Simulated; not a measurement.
# TaAlO4 (C2/m): the host for defect calculations

Aim: the runs on the perfect crystal TaAlO4 (C2/m) that a defect calculation needs first.

Program: an electronic-structure code. Level of theory: plane-wave PAW DFT, LDA; relaxation of the defect-free supercell from random displacements, a test of the host's stability. Results are calculated unless marked as measured.

**1. Set-up**

The cell holds 96 atoms: 16 Ta, 16 Al and 64 O. Its edges and angles: a = 12.622 Å, b = 12.622 Å, c = 12.806 Å, α = 106.9°, β = 106.9°, γ = 34.6°.

**2. Defect free supercell relaxed from displaced atoms**

The input displaces the atoms at random before the relaxation, so that it can leave a symmetric saddle if there is one.

Contents of pristine.rattled/input.yaml:

```yaml
crystal:
  lattice:
    - [12.0517728546, -3.7499073312, 0.0020329915]
    - [12.0517728546, 3.7499073312, 0.0020329915]
    - [-3.902778217, 0.0, 12.1971293988]
  atoms:
    - { symbol: Ta, position: [0.0529685687, 0.0529685687, 0.1159900926] }
    - { symbol: Ta, position: [0.4470314313, 0.4470314313, 0.3840099074] }
    - { symbol: Al, position: [0.1004122574, 0.1004122574, 0.4104845239] }
    - { symbol: Al, position: [0.3995877426, 0.3995877426, 0.0895154761] }
    - { symbol: O, position: [0.3210254779, 0.3210254779, 0.1009814504] }
    - { symbol: O, position: [0.1789745221, 0.1789745221, 0.3990185496] }
    - { symbol: O, position: [0.0289099856, 0.0289099856, 0.4330101602] }
    - { symbol: O, position: [0.4710900144, 0.4710900144, 0.0669898398] }
    - { symbol: O, position: [0.4293207541, 0.4293207541, 0.2368456392] }
    - { symbol: O, position: [0.0706792459, 0.0706792459, 0.2631543608] }
    - { symbol: O, position: [0.3686864784, 0.3686864784, 0.4289176894] }
    - { symbol: O, position: [0.1313135216, 0.1313135216, 0.0710823106] }
    - { symbol: Ta, position: [0.0529685687, 0.0529685687, 0.6159900926] }
    - { symbol: Ta, position: [0.4470314313, 0.4470314313, 0.8840099074] }
    - { symbol: Al, position: [0.1004122574, 0.1004122574, 0.9104845239] }
    - { symbol: Al, position: [0.3995877426, 0.3995877426, 0.5895154761] }
    - { symbol: O, position: [0.3210254779, 0.3210254779, 0.6009814503] }
    - { symbol: O, position: [0.1789745221, 0.1789745221, 0.8990185496] }
    - { symbol: O, position: [0.0289099856, 0.0289099856, 0.9330101602] }
    - { symbol: O, position: [0.4710900144, 0.4710900144, 0.5669898398] }
    - { symbol: O, position: [0.4293207541, 0.4293207541, 0.7368456392] }
    - { symbol: O, position: [0.0706792459, 0.0706792459, 0.7631543608] }
    - { symbol: O, position: [0.3686864784, 0.3686864784, 0.9289176894] }
    - { symbol: O, position: [0.1313135216, 0.1313135216, 0.5710823106] }
    - { symbol: Ta, position: [0.0529685687, 0.5529685687, 0.1159900926] }
    - { symbol: Ta, position: [0.4470314313, 0.9470314313, 0.3840099074] }
    - { symbol: Al, position: [0.1004122574, 0.6004122574, 0.4104845239] }
    - { symbol: Al, position: [0.3995877426, 0.8995877426, 0.0895154761] }
    - { symbol: O, position: [0.3210254779, 0.8210254779, 0.1009814504] }
    - { symbol: O, position: [0.1789745221, 0.6789745221, 0.3990185496] }
[... 60 atom lines left out ...]
    - { symbol: O, position: [0.5289099856, 0.5289099856, 0.9330101602] }
    - { symbol: O, position: [0.9710900144, 0.9710900144, 0.5669898398] }
    - { symbol: O, position: [0.9293207541, 0.9293207541, 0.7368456392] }
    - { symbol: O, position: [0.5706792459, 0.5706792459, 0.7631543608] }
    - { symbol: O, position: [0.8686864784, 0.8686864784, 0.9289176894] }
    - { symbol: O, position: [0.6313135216, 0.6313135216, 0.5710823106] }
basis:
  ecutwfc: 420
  xc_grid: 2
hamiltonian:
  xc: lda
kpoints:
  mp_grid: { grid: [1, 1, 1] }
scf:
  occupations: { method: fermi_dirac, width: 0.01 }
  max_iter: 80
output:
  forces: true
relax:
  f_tol: 0.01
  max_steps: 120
  random_displacement: { amplitude: 0.08, seed: 57 }
checkpoint:
  write: "../pristine.rattled.run"
  compress: false
  write_wavefunctions: false
  write_every: 100000
```

Command:

```
dft run input.yaml --threads 4 --pin off --max-ram 7536MiB --backend cpu --events-out ev --progress --plain --runs-dir out
```

Numbers of over 12 decimals in the logs are rounded to 6 here.

Output:

```text
[... repeated set-up lines and file paths are left out, and long positions are rounded to six places ...]
Engine: dft, aarch64-unknown-linux-gnu
Pseudopotentials: kind: paw
Pseudopotential: Ta, paw, valence charge 13, recommended cutoff 420 eV (normal), Ta.paw
Pseudopotential: Al, paw, valence charge 3, recommended cutoff 420 eV (normal), Al.paw
Pseudopotential: O, paw, valence charge 6, recommended cutoff 420 eV (normal), O.paw
Functional definition: SPW92
  exchange = slater_x
  correlation = pw_c
Crystal: 96 atoms, lattice volume = 1102.510 Å³
Basis set: ecut = 420 eV, 21545 PW (Γ), exchange–correlation on 180×180×180 points (8 copies of the dense FFT grid, shifted against one another)
Bands: 416, of which v1, the nominal top of the filled ones, is band 320 counted from 1 (319 counted from 0)
Symmetry: 1 space group operations
k-points: 1
Non-local potential: Ta, projectors of the file, l = 0: 3, l = 1: 2, l = 2: 2, l = 3: 1
Non-local potential: Al, projectors of the file, l = 0: 2, l = 1: 2, l = 2: 1
Non-local potential: O, projectors of the file, l = 0: 2, l = 1: 2, l = 2: 1
PAW form: soft (Blöchl's): semilocal exchange-correlation on the pseudo side does not see the compensation charge
PAW frozen core: Ta, regenerated for the run's functional, and the local potential with it (the file was generated under x = pbe(κ = 0.804, μ = 0.219515), c = pbe(β = 0.066725))
PAW frozen core: Al, regenerated for the run's functional, and the local potential with it (the file was generated under x = pbe(κ = 0.804, μ = 0.219515), c = pbe(β = 0.066725))
PAW frozen core: O, regenerated for the run's functional, and the local potential with it (the file was generated under x = pbe(κ = 0.804, μ = 0.219515), c = pbe(β = 0.066725))
PAW one-centre angular grid: Ta, 590 points (default); XC on 64 Gauss nodes
PAW one-centre angular grid: Al, 110 points (default); XC on 64 Gauss nodes
PAW one-centre angular grid: O, 110 points (default); XC on 64 Gauss nodes
Initial density: superposition of atomic densities (neutral atoms: chi_scale 0, normalization atom), corrected by the library's trained network
Initial wavefunctions: pseudopotential atomic-orbital guess
Functional: x = slater, c = lda
SCF iter   1: F=—  HF=-198790.075413 eV  |F-HF|=—  |Δ(HF+E_count)|=         —  Δρ=1.99e-2  dr2=4.24e0  ethr=1.77e-3  ⟨swp⟩=6.0  Hψ=1559  notcnv=0  defer=80
preconditioner: auto → Resta (q_TF=auto, 2.492 Å⁻¹)  ε∞=4.7  [insulator: Δε(μ)=3.630 eV  Ē_g=13.102 eV  σ=0.010 eV  W_gap=1.00  n_scr=264 (ndim 8)  ℏωp=25.3 eV  f_vac=0.094  D(μ)=0.00/eV (n_scr^D=0)  ε∞_Penn≈4.7]
SCF iter   2: F=—  HF=-198789.124788 eV  |F-HF|=—  |Δ(HF+E_count)|=   9.51e-1  Δρ=6.43e-3  dr2=2.66e-1  ethr=6.63e-4  ⟨swp⟩=2.0  Hψ=674  notcnv=0  defer=87
SCF iter   3: F=—  HF=-198789.066847 eV  |F-HF|=—  |Δ(HF+E_count)|=   5.79e-2  Δρ=2.48e-3  dr2=4.15e-2  ethr=4.16e-5  ⟨swp⟩=2.0  Hψ=537  notcnv=0  defer=87
SCF iter   4: F=—  HF=-198789.058180 eV  |F-HF|=—  |Δ(HF+E_count)|=   8.67e-3  Δρ=1.29e-3  dr2=1.65e-2  ethr=6.48e-6  ⟨swp⟩=3.0  Hψ=545  notcnv=0  defer=87
SCF iter   5: F=—  HF=-198789.054689 eV  |F-HF|=—  |Δ(HF+E_count)|=   3.49e-3  Δρ=2.29e-4  dr2=6.60e-4  ethr=2.58e-6  ⟨swp⟩=2.0  Hψ=544  notcnv=0  defer=87
SCF iter   6: F=—  HF=-198789.055676 eV  |F-HF|=—  |Δ(HF+E_count)|=   9.87e-4  Δρ=1.41e-4  dr2=2.42e-4  ethr=1.03e-7  ⟨swp⟩=2.0  Hψ=612  notcnv=0  defer=87
SCF iter   7: F=—  HF=-198789.055659 eV  |F-HF|=—  |Δ(HF+E_count)|=   1.66e-5  Δρ=4.21e-5  dr2=2.83e-5  ethr=3.79e-8  ⟨swp⟩=2.0  Hψ=531  notcnv=0  defer=87
SCF iter   8: F=—  HF=-198789.055661 eV  |F-HF|=—  |Δ(HF+E_count)|=   1.86e-6  Δρ=2.92e-5  dr2=1.02e-5  ethr=4.41e-9  ⟨swp⟩=2.0  Hψ=535  notcnv=0  defer=87
SCF iter   9: F=-198789.055661 eV  HF=-198789.055661 eV  |F-HF|=1.93e-7  |Δ(HF+E_count)|=   2.24e-7  Δρ=9.74e-6  dr2=1.16e-6  ethr=3.91e-10  ⟨swp⟩=2.0  Hψ=1274  notcnv=0
SCF 1 converged in 9 iterations: F = -198789.055661 eV  dr2 = 1.16e-6
  greatest PAW one-centre occupation: 1.000 electrons in one spin orbital (limit 2), on the Ta atom at site 49 (counted from 0), in its partial waves of l = 0
relax step   1: F+E_penalty+E_count = -198789.05566061 eV  Δ(F+E_penalty+E_count) = +0.000e0 eV  max|allowed force component| = 6.981e0 eV/Å  Δτ_max = 0.0000 Å  (9 SCF iters, dr2 threshold 2.50e-6 eV, accepted)
[... the SCF cycles and remarks between the steps are left out from here to the last step ...]
relax step   2: F+E_penalty+E_count = -198793.94197281 eV  Δ(F+E_penalty+E_count) = -4.886e0 eV  max|allowed force component| = 1.500e0 eV/Å  Δτ_max = 0.1135 Å  (7 SCF iters, dr2 threshold 1.00e-4 eV, accepted)
relax step   3: F+E_penalty+E_count = -198795.20850003 eV  Δ(F+E_penalty+E_count) = -1.267e0 eV  max|allowed force component| = 8.608e-2 eV/Å  Δτ_max = 0.0893 Å  (7 SCF iters, dr2 threshold 1.00e-4 eV, accepted)
relax step   4: F+E_penalty+E_count = -198795.21762208 eV  Δ(F+E_penalty+E_count) = -9.122e-3 eV  max|allowed force component| = 1.318e-2 eV/Å  Δτ_max = 0.0191 Å  (7 SCF iters, dr2 threshold 4.63e-7 eV, accepted)
SCF iter   1: F=—  HF=-198795.216841 eV  |F-HF|=—  |Δ(HF+E_count)|=         —  Δρ=1.62e-4  dr2=1.84e-4  ethr=2.82e-7  ⟨swp⟩=2.0  Hψ=747  notcnv=0  defer=91
SCF iter   2: F=—  HF=-198795.216771 eV  |F-HF|=—  |Δ(HF+E_count)|=   6.96e-5  Δρ=8.42e-5  dr2=5.06e-5  ethr=2.88e-8  ⟨swp⟩=1.0  Hψ=479  notcnv=0  defer=91
SCF iter   3: F=—  HF=-198795.217779 eV  |F-HF|=—  |Δ(HF+E_count)|=   1.01e-3  Δρ=4.53e-5  dr2=1.94e-5  ethr=7.91e-9  ⟨swp⟩=2.0  Hψ=625  notcnv=0  defer=91
SCF iter   4: F=—  HF=-198795.217774 eV  |F-HF|=—  |Δ(HF+E_count)|=   4.11e-6  Δρ=7.84e-6  dr2=6.46e-7  ethr=3.02e-9  ⟨swp⟩=2.0  Hψ=533  notcnv=0  defer=91
SCF iter   5: F=—  HF=-198795.217774 eV  |F-HF|=—  |Δ(HF+E_count)|=   9.00e-8  Δρ=4.70e-6  dr2=2.37e-7  ethr=1.56e-11  ⟨swp⟩=4.0  Hψ=1314  notcnv=0
SCF iter   6: F=-198795.217774 eV  HF=-198795.217774 eV  |F-HF|=1.06e-8  |Δ(HF+E_count)|=   4.48e-8  Δρ=1.33e-6  dr2=2.21e-8  ethr=1.56e-11  ⟨swp⟩=4.0  Hψ=1180  notcnv=0
SCF 5 converged in 6 iterations: F = -198795.217774 eV  dr2 = 2.21e-8
relax step   5: F+E_penalty+E_count = -198795.21777430 eV  Δ(F+E_penalty+E_count) = -1.522e-4 eV  max|allowed force component| = 2.280e-3 eV/Å  Δτ_max = 0.0021 Å  (6 SCF iters, accepted)
SCF converged after 6 iterations
Free energy (F): -198795.217774 eV
Harris-Foulkes:  -198795.217774 eV  (|F-HF|=1.06e-8)
Internal energy: -198795.217774 eV  (E = F + TS)
E sigma→0 (E₀):  -198795.217774 eV
Fermi energy:    8.690017 eV
--- Per-component energies (eV) ---
  E_band       = -4222.479074
  E_kinetic    = 17506.380067
  E_local      = -43631.864056  (includes V_loc(G=0)·N_el)
[...]
atom  11  O      0.00056159    -0.00021383    -0.00044595
  atom  12  O      0.00024114     0.00044538     0.00060949
  atom  13  Ta    -0.00167520    -0.00011915     0.00010328
  atom  14  Ta    -0.00098947     0.00024821    -0.00035834
  atom  15  Al    -0.00085856     0.00050668    -0.00052290
  atom  16  Al     0.00019294    -0.00031314    -0.00099977
  atom  17  O     -0.00053366     0.00000606    -0.00001539
  atom  18  O      0.00004158     0.00027816     0.00047970
  atom  19  O      0.00099812     0.00057023     0.00074911
  atom  20  O      0.00061059    -0.00019887     0.00049437
  atom  21  O      0.00044945    -0.00011793     0.00005002
  atom  22  O      0.00029646    -0.00002052     0.00050536
  atom  23  O     -0.00034493    -0.00004274     0.00025385
  atom  24  O      0.00049759    -0.00009518    -0.00007487
  atom  25  Ta     0.00133772     0.00014889    -0.00037868
  atom  26  Ta     0.00010550    -0.00003501     0.00117331
  atom  27  Al     0.00071737    -0.00010976     0.00063408
  atom  28  Al     0.00003273     0.00024651    -0.00113062
  atom  29  O      0.00032381    -0.00064300     0.00054034
  atom  30  O     -0.00023571     0.00001282    -0.00022313
  atom  31  O     -0.00036661     0.00001751    -0.00060564
  atom  32  O     -0.00033404     0.00016611     0.00010465
  atom  33  O      0.00036609     0.00028481     0.00058693
  atom  34  O      0.00006747     0.00015940     0.00020406
  atom  35  O      0.00013962    -0.00001814    -0.00042851
  atom  36  O     -0.00054207     0.00003493     0.00029287
  atom  37  Ta     0.00156849    -0.00006286     0.00145081
  atom  38  Ta    -0.00041034    -0.00049746    -0.00041979
  atom  39  Al     0.00023759     0.00017024     0.00051460
  atom  40  Al    -0.00070262    -0.00050547    -0.00008162
[...]
atom  85  Ta    -0.00137271    -0.00011881    -0.00106588
  atom  86  Ta    -0.00000458     0.00004394    -0.00069940
  atom  87  Al    -0.00040902     0.00001614    -0.00075578
  atom  88  Al     0.00017521    -0.00013004    -0.00024511
  atom  89  O     -0.00011370    -0.00030933     0.00021706
  atom  90  O      0.00017125    -0.00008997     0.00034151
  atom  91  O      0.00048210     0.00020817     0.00053625
  atom  92  O      0.00011417    -0.00005022    -0.00002849
  atom  93  O      0.00063325     0.00003488    -0.00040367
  atom  94  O      0.00055577    -0.00006370     0.00042430
  atom  95  O     -0.00043621    -0.00013287    -0.00007887
  atom  96  O      0.00064067    -0.00037551    -0.00020441
  max |Σ_I F_I| component: 1.50e-5 eV/Å
--- Relaxed structure (5 steps of the walk, 5 accepted, 0 SCFs on fresh bases) ---
  F+E_penalty+E_count = -198795.21777430 eV   max|allowed force component| = 2.280e-3 eV/Å
  atoms:
    - { symbol: Ta, position: [0.052779, 0.052538, 0.116511] }
    - { symbol: Ta, position: [0.447337, 0.447182, 0.384393] }
    - { symbol: Al, position: [0.100426, 0.100274, 0.411202] }
    - { symbol: Al, position: [0.399688, 0.399451, 0.089698] }
    - { symbol: O, position: [0.320836, 0.320599, 0.102184] }
    - { symbol: O, position: [0.179279, 0.179122, 0.398724] }
    - { symbol: O, position: [0.029167, 0.029025, 0.434101] }
    - { symbol: O, position: [0.470952, 0.470691, 0.066806] }
    - { symbol: O, position: [0.429199, 0.429008, 0.237177] }
    - { symbol: O, position: [0.070927, 0.070712, 0.263727] }
    - { symbol: O, position: [0.368284, 0.368130, 0.429625] }
    - { symbol: O, position: [0.131831, 0.131582, 0.071272] }
    - { symbol: Ta, position: [0.052735, 0.052578, 0.616510] }
    - { symbol: Ta, position: [0.447381, 0.447145, 0.884394] }
    - { symbol: Al, position: [0.100477, 0.100222, 0.911201] }
    - { symbol: Al, position: [0.399641, 0.399494, 0.589702] }
    - { symbol: O, position: [0.320795, 0.320642, 0.602187] }
    - { symbol: O, position: [0.179317, 0.179078, 0.898694] }
    - { symbol: O, position: [0.029235, 0.028955, 0.934092] }
    - { symbol: O, position: [0.470888, 0.470750, 0.566799] }
    - { symbol: O, position: [0.429196, 0.429005, 0.737176] }
    - { symbol: O, position: [0.070907, 0.070711, 0.763725] }
    - { symbol: O, position: [0.368325, 0.368098, 0.929624] }
    - { symbol: O, position: [0.131786, 0.131627, 0.571279] }
    - { symbol: Ta, position: [0.052775, 0.552534, 0.116512] }
    - { symbol: Ta, position: [0.447337, 0.947182, 0.384385] }
    - { symbol: Al, position: [0.100425, 0.600264, 0.411203] }
    - { symbol: Al, position: [0.399691, 0.899443, 0.089693] }
    - { symbol: O, position: [0.320834, 0.820593, 0.102175] }
    - { symbol: O, position: [0.179274, 0.679118, 0.398712] }
    - { symbol: O, position: [0.029179, 0.529010, 0.434100] }
    - { symbol: O, position: [0.470941, 0.970694, 0.066795] }
    - { symbol: O, position: [0.429202, 0.928992, 0.237167] }
    - { symbol: O, position: [0.070922, 0.570693, 0.263727] }
    - { symbol: O, position: [0.368292, 0.868129, 0.429624] }
    - { symbol: O, position: [0.131822, 0.631595, 0.071281] }
    - { symbol: Ta, position: [0.052731, 0.552578, 0.616511] }
    - { symbol: Ta, position: [0.447381, 0.947143, 0.884385] }
    - { symbol: Al, position: [0.100465, 0.600236, 0.911206] }
    - { symbol: Al, position: [0.399646, 0.899494, 0.589696] }
    - { symbol: O, position: [0.320801, 0.820643, 0.602201] }
    - { symbol: O, position: [0.179320, 0.679088, 0.898727] }
    - { symbol: O, position: [0.029200, 0.528994, 0.934100] }
    - { symbol: O, position: [0.470895, 0.970750, 0.566808] }
    - { symbol: O, position: [0.429223, 0.928992, 0.737169] }
    - { symbol: O, position: [0.070914, 0.570725, 0.763731] }
    - { symbol: O, position: [0.368330, 0.868090, 0.929618] }
    - { symbol: O, position: [0.131778, 0.631629, 0.571278] }
    - { symbol: Ta, position: [0.552771, 0.052534, 0.116511] }
    - { symbol: Ta, position: [0.947339, 0.447181, 0.384384] }
    - { symbol: Al, position: [0.600416, 0.100274, 0.411203] }
    - { symbol: Al, position: [0.899691, 0.399444, 0.089691] }
    - { symbol: O, position: [0.820838, 0.320593, 0.102172] }
    - { symbol: O, position: [0.679275, 0.179119, 0.398713] }
    - { symbol: O, position: [0.529152, 0.029036, 0.434101] }
    - { symbol: O, position: [0.970957, 0.470683, 0.066795] }
    - { symbol: O, position: [0.929195, 0.429003, 0.237167] }
    - { symbol: O, position: [0.570900, 0.070711, 0.263728] }
    - { symbol: O, position: [0.868289, 0.368132, 0.429624] }
    - { symbol: O, position: [0.631823, 0.131590, 0.071281] }
    - { symbol: Ta, position: [0.552731, 0.052580, 0.616512] }
    - { symbol: Ta, position: [0.947378, 0.447147, 0.884384] }
    - { symbol: Al, position: [0.600467, 0.100233, 0.911204] }
    - { symbol: Al, position: [0.899649, 0.399493, 0.589696] }
[...]
- { symbol: Ta, position: [0.552780, 0.552537, 0.116516] }
    - { symbol: Ta, position: [0.947337, 0.947180, 0.384391] }
    - { symbol: Al, position: [0.600432, 0.600271, 0.411206] }
    - { symbol: Al, position: [0.899683, 0.899457, 0.089701] }
[...]
- { symbol: O, position: [0.929196, 0.929013, 0.237176] }
    - { symbol: O, position: [0.570938, 0.570717, 0.263734] }
    - { symbol: O, position: [0.868282, 0.868128, 0.429621] }
    - { symbol: O, position: [0.631827, 0.631586, 0.071274] }
    - { symbol: Ta, position: [0.552735, 0.552580, 0.616516] }
    - { symbol: Ta, position: [0.947378, 0.947144, 0.884393] }
    - { symbol: Al, position: [0.600470, 0.600229, 0.911206] }
    - { symbol: Al, position: [0.899642, 0.899490, 0.589697] }
    - { symbol: O, position: [0.820788, 0.820637, 0.602178] }
    - { symbol: O, position: [0.679314, 0.679076, 0.898702] }
    - { symbol: O, position: [0.529225, 0.528970, 0.934101] }
    - { symbol: O, position: [0.970896, 0.970742, 0.566802] }
    - { symbol: O, position: [0.929195, 0.928992, 0.737174] }
    - { symbol: O, position: [0.570897, 0.570713, 0.763730] }
    - { symbol: O, position: [0.868325, 0.868098, 0.929627] }
    - { symbol: O, position: [0.631784, 0.631628, 0.571280] }
```

The job ended after 1.7 min (4 threads of Arm Neoverse N1, shared host; peak memory 1.6 GiB; 6.4 min of CPU time).

Relaxation path:

```csv
step,energy less that of the first step (eV),largest force component (eV/Å)
1,0.0000,6.9812
2,-4.8863,1.5001
3,-6.1528,0.0861
4,-6.1620,0.0132
5,-6.1621,0.0023
```

The atoms that moved most (Å, from the sites as typed, ahead of the random displacement, the mean shift of all atoms taken out):

```csv
atom,dx,dy,dz,length
O18,0.009,0.000,-0.009,0.013
O77,-0.009,0.000,0.009,0.013
O65,-0.009,0.000,0.009,0.013
O41,-0.009,0.000,0.009,0.013
O90,0.009,0.000,-0.009,0.013
O89,-0.009,0.000,0.009,0.013
O17,-0.009,0.000,0.009,0.013
O78,0.009,0.000,-0.009,0.013
```

The relaxation ends 64 meV an atom lower than the displaced start, with a largest force component of 0.0023 eV/Å.

**3. Results**

```yaml
symmetric_supercell_less_the_displaced_and_relaxed_one: 0.000 eV
```

What this shows: The energy fell by 6.162 eV from the randomly displaced start; against the sites as typed, O18 ends farthest off, by 0.01 Å, once the mean shift is taken out. The displaced cell ends within 0.01 eV of the symmetric one, so no lower structure shows in this supercell. All at zero temperature.

[Logs are printed without paths, hosts, clocks, repeated set-up lines and the standing remarks that a program may print on its own settings, such as how far it seeks lower states.]

[Hosts, paths, dates, database ids (printed as entryN), source tags and the programs' standing remarks are cut or masked in the printed files.]

[Runs of the host that timed out are not shown.]

[For some hosts the program warned that the k-mesh of the response run may be too coarse for force constants and the static dielectric constant; such warnings are not always shown.]
